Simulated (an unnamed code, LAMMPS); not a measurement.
# How settings change the result for free surface of aqueous N(CH3)4+ and OH-, 6.6 mol of salt per kg of water at 400 K (221 atoms)

Aim: see how far forces, energy and gap of free surface of aqueous N(CH3)4+ and OH-, 6.6 mol of salt per kg of water at 400 K (221 atoms) move when the settings change, and what each change costs. A setting counts as converged where the r.m.s. difference of forces stays under 1 % of the r.m.s. force.

Program: the unnamed code. Level of theory: Kohn-Sham DFT, PBE+D3(BJ), PAW (set soft_2), plane waves. Results are calculated unless marked as measured.

**1. Set-up**

The cell holds 221 atoms: 20 C, 5 N, 149 H and 47 O. Cell: a = 11.708 Å, b = 11.708 Å, c = 26.471 Å, α = 90.0°, β = 90.0°, γ = 90.0°. 42 H2O, 5 N(CH3)4+, 5 OH- placed at random, at 1.01 g/cm³, as a film with 12 Å of vacuum; overlaps pushed apart, then 10 ps at 440 K with MMFF94 bonds, angles, torsions, charges and radii (Halgren, J. Comput. Chem. 17, 490 (1996)) in harmonic and 12-6 forms; SPC/E water (Berendsen, Grigera and Straatsma, J. Phys. Chem. 91, 6269 (1987)). Snapshot after 20 ps at 400 K and fixed volume. Vacuum lies along c.

What the set-up can't give: The network of contacts between molecules at the start is that of the classical potential that made the cell, and needn't be the one that DFT or experiment would give. The concentration wasn't checked against solubility and may exceed it. Beside vacuum, support functions can miss their usual error bounds without a warning. Sampling is at Γ alone, for a cell whose shortest periodic width is 12 Å.

**2. Making the structure**

A classical potential makes the cell.

This step: classical MD, MMFF94 bonds, angles, torsions, charges and radii (Halgren, J. Comput. Chem. 17, 490 (1996)) in harmonic and 12-6 forms; SPC/E water (Berendsen, Grigera and Straatsma, J. Phys. Chem. 91, 6269 (1987)) (LAMMPS 22 Jul 2025 - Update 4).

File in.lmp:

```
# free surface of aqueous N(CH3)4+ and OH-, 6.6 mol of salt per kg of water
units real
atom_style full
boundary p p p
bond_style harmonic
angle_style harmonic
dihedral_style opls
improper_style harmonic
special_bonds lj 0 0 0.5 coul 0 0 0.75
read_data data.lmp
neigh_modify delay 0 every 1 check yes one 4000
comm_modify cutoff 12.0
timestep 0.5
thermo_style custom step time temp pe press density
thermo_modify norm yes
# push overlapping molecules apart
pair_style soft 2.6
pair_coeff * * 0.0
variable a equal ramp(1,60)
fix ad all adapt 1 pair soft a * * v_a
velocity all create 440 553458 mom yes dist gaussian
fix lim all nve/limit 0.03
fix lan all langevin 440 440 50 553459 zero yes
thermo 1000
run 3000 post no
unfix ad
pair_style lj/cut/coul/long 9.0
pair_modify mix arithmetic
pair_coeff 1 1 0.0678 3.3680   # C
pair_coeff 2 2 0.0721 3.3270   # N
pair_coeff 3 3 0.0216 2.5400   # H
pair_coeff 4 4 0.1553 3.1660   # O
pair_coeff 5 5 0.0000 1.0000   # H
pair_coeff 6 6 0.0763 3.6820   # O
# [... 20 lines left out ...]
compute msd all msd com yes
thermo 5000
fix md all nvt temp 400 400 100
run 20000 post no
print "== T400: mean square displacement over the hold $(c_msd[4]:%.2f) A^2"
unfix md
uncompute msd
write_dump all custom T400.dump id type xs ys zs modify sort id
```

Started as:

```bash
> lmp -in in.lmp -log none -nocite
```

Numbers of over 12 decimals in the logs are rounded to 6 here.

Log:

```text
LAMMPS (22 Jul 2025 - Update 4)
Reading data file ...
  orthogonal box = (0 0 0) to (11.70752 11.70752 26.47101)
  221 atoms
  orthogonal box = (0 0 0) to (11.70752 11.70752 26.47101)
  169 bonds
  192 angles
  180 dihedrals
   Step          Time           Temp          PotEng         Press         Density
         0   0              440            0.28026715     892.19845      0.55487436
      1000   500            406.355        0.93725398     9584.028       0.55487436
      2000   1000           476.77991      0.95268602     10305.143      0.55487436
      3000   1500           397.58076      1.0716569      1403.9395      0.55487436
[... 30 lines left out ...]
   Step          Time           Temp          PotEng         Press         Density
[... 4 lines left out ...]
5000 steps with 221 atoms
   Step          Time           Temp          PotEng         Press         Density
[... 2 lines left out ...]
     25000   24000          417.24904     -4.7805656     -1871.1886      0.55487436
     30000   29000          412.65836     -4.8015257      876.70093      0.55487436
     35000   34000          376.84224     -4.4718228     -3926.3995      0.55487436
     37000   36000          381.704       -4.7046762     -2209.576       0.55487436
20000 steps with 221 atoms
== T400: mean square displacement over the hold 34.39 A^2
```

The input also reads data.lmp (atoms, bonds and types; not printed here).

**3. Plane-wave single point**

This run is the reference for what follows, at a cutoff of 420 eV.

File input.yaml:

```yaml
crystal:
  lattice:
    - [11.70752, 0.0, 0.0]
    - [0.0, 11.70752, 0.0]
    - [0.0, 0.0, 26.47101]
  atoms:
    - { symbol: C, position: [0.40249, 0.63202, 0.7536] }
    - { symbol: "N", position: [0.47676, 0.56936, 0.71488] }
    - { symbol: C, position: [0.46455, 0.62237, 0.66243] }
    - { symbol: C, position: [0.60086, 0.58063, 0.73218] }
    - { symbol: C, position: [0.44446, 0.44923, 0.71354] }
    - { symbol: H, position: [0.4477, 0.71644, 0.7586] }
    - { symbol: H, position: [0.40717, 0.58286, 0.78653] }
    - { symbol: H, position: [0.31889, 0.63906, 0.73405] }
    - { symbol: H, position: [0.51088, 0.57665, 0.63472] }
    - { symbol: H, position: [0.49072, 0.71832, 0.66766] }
    - { symbol: H, position: [0.37577, 0.62872, 0.64831] }
    - { symbol: H, position: [0.6046, 0.57324, 0.77287] }
    - { symbol: H, position: [0.64328, 0.65875, 0.71761] }
    - { symbol: H, position: [0.64687, 0.5079, 0.71711] }
    - { symbol: H, position: [0.35458, 0.43404, 0.71626] }
    - { symbol: H, position: [0.48657, 0.40799, 0.74417] }
    - { symbol: H, position: [0.48442, 0.41211, 0.68038] }
    - { symbol: C, position: [0.22175, 0.93963, 0.31876] }
    - { symbol: "N", position: [0.17153, 0.86462, 0.27832] }
    - { symbol: C, position: [0.24487, 0.83362, 0.23297] }
    - { symbol: C, position: [0.12105, 0.75979, 0.30156] }
    - { symbol: C, position: [0.07007, 0.9319, 0.25734] }
    - { symbol: H, position: [0.28458, 0.88215, 0.33374] }
    - { symbol: H, position: [0.15834, 0.95568, 0.34866] }
    - { symbol: H, position: [0.25483, 0.01947, 0.299] }
    - { symbol: H, position: [0.3137, 0.76911, 0.24416] }
    - { symbol: H, position: [0.28624, 0.91427, 0.22386] }
    - { symbol: H, position: [0.19612, 0.79792, 0.2012] }
    - { symbol: H, position: [0.19808, 0.6985, 0.30392] }
    - { symbol: H, position: [0.0549, 0.73088, 0.27348] }
    - { symbol: H, position: [0.0709, 0.76945, 0.33598] }
    - { symbol: H, position: [0.0805, 0.02077, 0.25723] }
    [... 183 atom lines left out ...]
    - { symbol: O, position: [0.86629, 0.70984, 0.70242] }
    - { symbol: H, position: [0.87839, 0.77015, 0.72958] }
    - { symbol: O, position: [0.48245, 0.00348, 0.53547] }
    - { symbol: H, position: [0.52523, 0.06769, 0.52595] }
    - { symbol: O, position: [0.03054, 0.40357, 0.48434] }
    - { symbol: H, position: [0.01331, 0.48598, 0.48466] }
kpoints:
  mp_grid: { grid: [1, 1, 1] }
hamiltonian:
  xc: pbe
  dispersion: d3bj
scf:
  occupations: { method: fixed }
output:
  forces: true
  populations: true
  dos:
    method: { smearing: { sigma: 0.15 } }
    de: 0.1
    projected: { site_lists: { C: [C], H: [H], "N": ["N"], O: [O] } }
  eigenvalues: true
  write_density: true
  write_potential: true
  volumetric_format: npy
```

Started as:

```bash
> dft run input.yaml --threads 8 --pin off --max-ram 15872MiB --backend cpu --events-out ev --progress --plain --runs-dir out
```

Log:

```text
Engine: dft, x86_64-unknown-linux-gnu
Pseudopotentials: kind: paw
Pseudopotential: C, paw, valence charge 4, recommended cutoff 420 eV (normal), C.paw
Pseudopotential: N, paw, valence charge 5, recommended cutoff 420 eV (normal), N.paw
Pseudopotential: H, paw, valence charge 1, recommended cutoff 420 eV (normal), H.paw
Pseudopotential: O, paw, valence charge 6, recommended cutoff 420 eV (normal), O.paw
[... 5 lines on functional and potentials left out ...]
Crystal: 221 atoms, lattice volume = 3628.276 Å³
Basis set: ecut = 420 eV, 71001 PW (Γ), exchange–correlation on 160×160×360 points (8 copies of the dense FFT grid, shifted against one another)
Bands: 489, of which v1, the nominal top of the filled ones, is band 268 counted from 1 (267 counted from 0)
Symmetry: 1 space group operations
Space group: P1 (ITA 1), of the structure as read, at distance tolerance 1.5e-4 Å
k-points: 1
[... 9 lines on functional and potentials left out ...]
Initial density: superposition of atomic densities (neutral atoms: chi_scale 0, normalization atom), corrected by the library's trained network
Initial wavefunctions: pseudopotential atomic-orbital guess
Functional: x = pbe(κ = 0.804, μ = 0.219515), c = pbe(β = 0.066725)
SCF iter   1: F=—  HF=-35999.070121 eV  |F-HF|=—  |Δ(HF+E_count)|=         —  Δρ=3.31e-3  dr2=5.95e-1  ethr=1.77e-3  ⟨swp⟩=5.0  Hψ=1721  notcnv=0  defer=219
preconditioner: auto → Resta (q_TF=auto, 1.984 Å⁻¹)  ε∞=1.8  [insulator: Δε(μ)=3.632 eV  Ē_g=16.095 eV  n_scr=484 (ndim 8)  ℏωp=14.2 eV  f_vac=0.507  ε∞_Penn≈1.8  vacuum switching on, ρ_ref=1.9e-2 e/Å³]
SCF iter   2: F=—  HF=-35998.880957 eV  |F-HF|=—  |Δ(HF+E_count)|=   1.89e-1  Δρ=1.54e-3  dr2=8.75e-2  ethr=1.11e-4  ⟨swp⟩=2.0  Hψ=773  notcnv=0  defer=218
SCF iter   3: F=—  HF=-35998.854242 eV  |F-HF|=—  |Δ(HF+E_count)|=   2.67e-2  Δρ=7.39e-4  dr2=2.05e-2  ethr=1.63e-5  ⟨swp⟩=3.0  Hψ=549  notcnv=0  defer=219
SCF iter   4: F=—  HF=-35998.852078 eV  |F-HF|=—  |Δ(HF+E_count)|=   2.16e-3  Δρ=3.32e-4  dr2=3.30e-3  ethr=3.82e-6  ⟨swp⟩=2.0  Hψ=786  notcnv=0  defer=219
SCF iter   5: F=—  HF=-35998.851973 eV  |F-HF|=—  |Δ(HF+E_count)|=   1.05e-4  Δρ=1.26e-4  dr2=4.30e-4  ethr=6.16e-7  ⟨swp⟩=3.0  Hψ=501  notcnv=0  defer=219
SCF iter   6: F=—  HF=-35998.851975 eV  |F-HF|=—  |Δ(HF+E_count)|=   1.94e-6  Δρ=3.53e-5  dr2=3.10e-5  ethr=8.02e-8  ⟨swp⟩=3.0  Hψ=546  notcnv=0  defer=219
SCF iter   7: F=—  HF=-35998.852702 eV  |F-HF|=—  |Δ(HF+E_count)|=   7.27e-4  Δρ=1.16e-5  dr2=2.89e-6  ethr=5.78e-9  ⟨swp⟩=2.0  Hψ=706  notcnv=0  defer=215
SCF iter   8: F=—  HF=-35998.852705 eV  |F-HF|=—  |Δ(HF+E_count)|=   2.27e-6  Δρ=5.69e-6  dr2=9.02e-7  ethr=5.39e-10  ⟨swp⟩=3.0  Hψ=546  notcnv=0  defer=215
SCF iter   9: F=-35998.852705 eV  HF=-35998.852705 eV  |F-HF|=2.81e-8  |Δ(HF+E_count)|=   4.95e-8  Δρ=1.39e-6  dr2=3.91e-8  ethr=1.87e-11  ⟨swp⟩=25.0  Hψ=5381  notcnv=0
SCF 1 converged in 9 iterations: F = -35998.852705 eV  dr2 = 3.91e-8
  greatest PAW one-centre occupation: 0.867 electrons in one spin orbital (limit 2), on the O atom at site 211 (counted from 0), in its partial waves of l = 0
WARN: The output density's exchange-correlation potential varies sharply where the density is thin. Do not read a vacuum level from v_tot or v_xc, or from such a field of the output density. On a cell that repeats whose density bears no net charge and no dipole along the vacuum's axis use v_es (v_loc + v_h of the components); [...]
SCF converged after 9 iterations
Free energy (F): -35998.852705 eV
Harris-Foulkes:  -35998.852705 eV  (|F-HF|=2.81e-8)
Internal energy: -35998.852705 eV  (E = F + TS)
E sigma→0 (E₀):  -35998.852705 eV
Fermi energy:    -2.737176 eV
--- Per-component energies (eV) ---
  E_band       = -5751.072298
  E_kinetic    = 12721.125282
  E_local      = -191464.228953  (includes V_loc(G=0)·N_el)
  E_nonlocal   = 3280.568577
  E_hartree    = 89702.331334
  E_xc         = -6021.860403
  E_vxc        = -7659.771062  (∫ρ·V_xc dr)
  E_paw        = -10153.641225  (= ΣΔE_a)
  E_vpaw       = -2033.375556  (= ΣTr[D̂ρ^β])
  E_aug_tail   = -0.068953  (compensation charges beyond the density's cutoff)
  E_ewald      = 65944.879431
  E_disp       = -7.957795  (pairwise vdW)
  E_smearing   = -0.000000  (= −TS)
  E_closure    = 0.000000  (closes the sum)
  Σ components = -35998.852705   (vs F -35998.852705, Δ=0.00e0)
--- Forces (eV/Å), atoms counted from 1 ---
  atom   1  C      0.86782831     1.68096872    -2.85010391
  atom   2  N      0.20077162     1.39729825    -0.17122305
  atom   3  C     -0.69494313     3.19076771     1.45390094
  atom   4  C     -0.00396749    -0.06523348    -0.90754734
  atom   5  C      0.90742608    -0.72300592    -0.41875231
  atom   6  H     -0.91681380    -0.64007595     0.01767784
  atom   7  H     -0.32223954    -0.85515705     1.51232749
  atom   8  H      0.24770967     0.19676933     0.91074760
  atom   9  H      1.01515163    -0.59293831    -0.62041348
  atom  10  H     -0.15854928    -1.97980070    -0.49711035
  atom  11  H      0.06046149    -0.46826034     0.64726924
  atom  12  H     -0.06631393     0.20442067     0.40404053
  atom  13  H     -0.60089037    -0.22297611     0.32986992
  atom  14  H      0.26743349    -0.30122964    -0.18608679
[...]
atom 220  O      0.18250638     0.74925215     0.35237991
  atom 221  H     -0.23950130    -0.68404844     0.18358878
  max |Σ_I F_I| component: 2.99e-4 eV/Å
--- Band table (eV) ---
  k-point 0: bands = ["-23.9329", "-23.5789", "-23.4810", "-22.9602", [... 473 levels ...], "7.7756", "7.7931", "7.8004", "7.8353", "7.8583", "7.8823", "7.8944", "7.9375", "7.9517", "7.9675", "7.9792", "8.0075"]
--- Löwdin populations: 221 sites ---
  site symbol       q [e]
     0      C      4.3312
     1      N      4.8550
     2      C      4.3485
[...]
220      H      0.6629
  spilling = 0.012563 (of n_electrons = 536.000000)
```

It took 30 s on 8 threads of Intel Xeon Platinum 8488C (Sapphire Rapids), shared host; peak memory 4.9 GiB.

The column dr2 measures how far the density is from self-consistency, as an energy; F and HF (Harris–Foulkes) agree once it is small.

The program notes that the exchange-correlation potential is rough where the density is thin.

The run gave:

```yaml
free_energy: -35998.8527 eV
free_energy_per_atom: -162.8907 eV/atom
scf_cycles: 9
r_m_s_force_component: 0.7798 eV/Å
longest_force: 4.937 eV/Å
fermi_energy: -2.737 eV
spacing_of_highest_filled_and_lowest_empty_level: 3.069 eV
spilling_of_the_projection: 0.01256
```

The r.m.s. force component of 0.78 eV/Å sets the scale for the differences below.

**4. Support functions medium**

With localised support functions most steps grow linearly with size, though the diagonalisation grows faster unless the density matrix is cut; this run measures error and cost at this size. Besides, the program derives a nominal cutoff of 464 eV for this run, against the reference's 420.

This step: Kohn-Sham DFT, PBE+D3(BJ), PAW (set soft_2), localised support functions (medium) (unnamed code).

Edit input.yaml of step 3 so:

```diff
@@ -14,2 +14,5 @@
   occupations: { method: fixed }
+  eigensolver: { kind: { support_functions: { accuracy: medium } } }
+  mixing: { beta: 0.2 }
+  max_iter: 150
 output:
@@ -22,4 +25 @@
   eigenvalues: true
-  write_density: true
-  write_potential: true
-  volumetric_format: npy
```

Log:

```text
Warning: scf.eigensolver.kind.support_functions: disabling space-group detection — the functions' gradient is summed over unrotated k-points, so no spatial operation reduces the k-mesh or symmetrises the density; time reversal is kept, so that k and −k are solved as one point where they differ and the mesh holds both, and exact exchange and, on two spinor components, a DFT+U term hold to it where the run has them: [...]
Warning: basis.ecutwfc = 464 eV, auto-derived: no grid that the accuracy of the support functions lays serves the files at the lower one that their records recommend; a deck with other species or settings can derive another value
settings of this run that can trade accuracy for cost: scf.eigensolver.kind.support_functions [...]
[...]
Crystal: 221 atoms, lattice volume = 3628.276 Å³
Basis set: ecut = 464 eV, 82349 PW (Γ), exchange–correlation on 180×180×384 points (8 copies of the dense FFT grid, shifted against one another)
Bands: 322, of which v1, the nominal top of the filled ones, is band 268 counted from 1 (267 counted from 0)
Symmetry: 1 space group operations
k-points: 1
[...]
SCF iter   1: F=—  HF=-36038.899531 eV  |F-HF|=—  |Δ(HF+E_count)|=         —  Δρ=8.71e-2  dr2=2.62e2  ethr=1.00e-1
[...]
SCF iter  14: F=—  HF=-35999.922127 eV  |F-HF|=—  |Δ(HF+E_count)|=   1.95e-3  Δρ=2.59e-5  dr2=2.20e-5  ethr=9.45e-9  κ⁻¹=1.1e-4(r=7)
SCF iter  15: F=-35999.922846 eV  HF=-35999.922844 eV  |F-HF|=1.98e-6  |Δ(HF+E_count)|=   7.17e-4  Δρ=1.09e-5  dr2=3.66e-6  ethr=4.10e-9
SCF 1 converged in 15 iterations: F = -35999.933507 eV  dr2 = 3.66e-6
[...]
output.dos: on the support functions the solved levels are converged up to 5.803 eV from the Fermi level, so that the curves end at 4.956 eV, below the run's highest bands: a larger scf.n_extra_bands or scf.max_iter (beside forces or a stress its default or more) can extend them
SCF converged after 15 iterations
Stability not checked: this state was not tested for a lower state beside it, because the mixer in use, unlike msr1, does not test its closes by its own steps (another_mixer; see scf.mixing.algorithm and scf.lower_state_search)
Free energy (F): -35999.933507 eV
[...]
Internal energy: -35999.933507 eV  (E = F + TS)
E sigma→0 (E₀):  -35999.933507 eV
Fermi energy:    -2.738068 eV
[...]
Σ components = -35999.933507   (vs F -35999.933507, Δ=0.00e0)
--- Forces (eV/Å), atoms counted from 1 ---
  atom   1  C      0.86477305     1.68404306    -2.84461204
  atom   2  N      0.20068200     1.39619474    -0.17142004
  atom   3  C     -0.69666387     3.19337016     1.44524664
  atom   4  C      0.00527922    -0.06607827    -0.90461047
[...]
atom 221  H     -0.23531952    -0.70565889     0.18252861
  max |Σ_I F_I| component: 1.08e-3 eV/Å
--- Band table (eV) ---
[...]
--- Löwdin populations: 221 sites ---
  site symbol       q [e]
     0      C      4.3311
     1      N      4.8546
     2      C      4.3484
[...]
220      H      0.6630
  spilling = 0.012581 (of n_electrons = 536.000000)
[...]
```

It took 2.1 min on 8 threads; peak memory 7.3 GiB; 16 min of CPU time.

The program notes that the band table was not solved further than the SCF left it and it switched symmetry off.

Keys that differ from the reference: support_functions.accuracy = "medium", scf.max_iter = 150 and scf.mixing.beta = 0.2.

Forces differ from the reference by 11 meV/Å r.m.s., 1.3 % of their size, over a tolerance of 1 %; the energy by -4.9 meV/atom. It took 2.1 min and 15 cycles; the reference's time can't be set against it, since the two runs asked for unlike analyses.

**5. Dispersion off**

The dispersion term is taken out, to show its share in the forces. Such a term doesn't depend on the density, so the levels stay.

This step: Kohn-Sham DFT, PBE, PAW (set soft_2), plane waves (unnamed code).

Edit input.yaml of step 4 so:

```diff
@@ -11,8 +11,4 @@
   xc: pbe
-  dispersion: d3bj
 scf:
   occupations: { method: fixed }
-  eigensolver: { kind: { support_functions: { accuracy: medium } } }
-  mixing: { beta: 0.2 }
-  max_iter: 150
 output:
```

Log:

```text
[...]
Crystal: 221 atoms, lattice volume = 3628.276 Å³
Basis set: ecut = 420 eV, 71001 PW (Γ), exchange–correlation on 160×160×360 points (8 copies of the dense FFT grid, shifted against one another)
Bands: 489, of which v1, the nominal top of the filled ones, is band 268 counted from 1 (267 counted from 0)
Symmetry: 1 space group operations
[...]
k-points: 1
[...]
SCF iter   1: F=—  HF=-35991.112326 eV  |F-HF|=—  |Δ(HF+E_count)|=         —  Δρ=3.31e-3  dr2=5.95e-1  ethr=1.77e-3  ⟨swp⟩=5.0  Hψ=1721  notcnv=0  defer=219
[...]
SCF iter   8: F=—  HF=-35990.894909 eV  |F-HF|=—  |Δ(HF+E_count)|=   2.27e-6  Δρ=5.69e-6  dr2=9.02e-7  ethr=5.39e-10  ⟨swp⟩=3.0  Hψ=546  notcnv=0  defer=215
SCF iter   9: F=-35990.894909 eV  HF=-35990.894909 eV  |F-HF|=2.83e-8  |Δ(HF+E_count)|=   4.94e-8  Δρ=1.39e-6  dr2=3.90e-8  ethr=1.87e-11  ⟨swp⟩=20.0  Hψ=4350  notcnv=0
SCF 1 converged in 9 iterations: F = -35990.894909 eV  dr2 = 3.90e-8
[...]
SCF converged after 9 iterations
Free energy (F): -35990.894909 eV
[...]
Internal energy: -35990.894909 eV  (E = F + TS)
E sigma→0 (E₀):  -35990.894909 eV
Fermi energy:    -2.737176 eV
[...]
Σ components = -35990.894909   (vs F -35990.894909, Δ=0.00e0)
--- Forces (eV/Å), atoms counted from 1 ---
  atom   1  C      0.86639855     1.68293292    -2.82891239
  atom   2  N      0.19866921     1.39468958    -0.16168958
  atom   3  C     -0.69671910     3.19333678     1.45590123
  atom   4  C     -0.01159875    -0.07022130    -0.89282118
[...]
atom 221  H     -0.24126423    -0.68898654     0.17361847
  max |Σ_I F_I| component: 2.97e-4 eV/Å
--- Band table (eV) ---
[...]
--- Löwdin populations: 221 sites ---
  site symbol       q [e]
     0      C      4.3312
     1      N      4.8550
     2      C      4.3485
[...]
220      H      0.6629
  spilling = 0.012563 (of n_electrons = 536.000000)
```

Run time: 25 s. Hardware: 8 threads; peak memory 4.8 GiB.

Forces differ from the reference by 6.2 meV/Å r.m.s., 0.79 % of their size.

(Part 1 of 3 ends here.)

[Logs are printed without paths, hosts, clocks, repeated set-up lines and the standing remarks that a program may print on its own settings, such as how far it seeks lower states.]

[Hosts, paths, dates, database ids (printed as entryN), source tags and the programs' standing remarks are cut or masked in the printed files.]

[The MMFF94 radii named for the starting cell were scaled by 0.96; in molecules described by MMFF94, hydrogen bound to N, O or S took a small fixed 12-6 site in their place.]
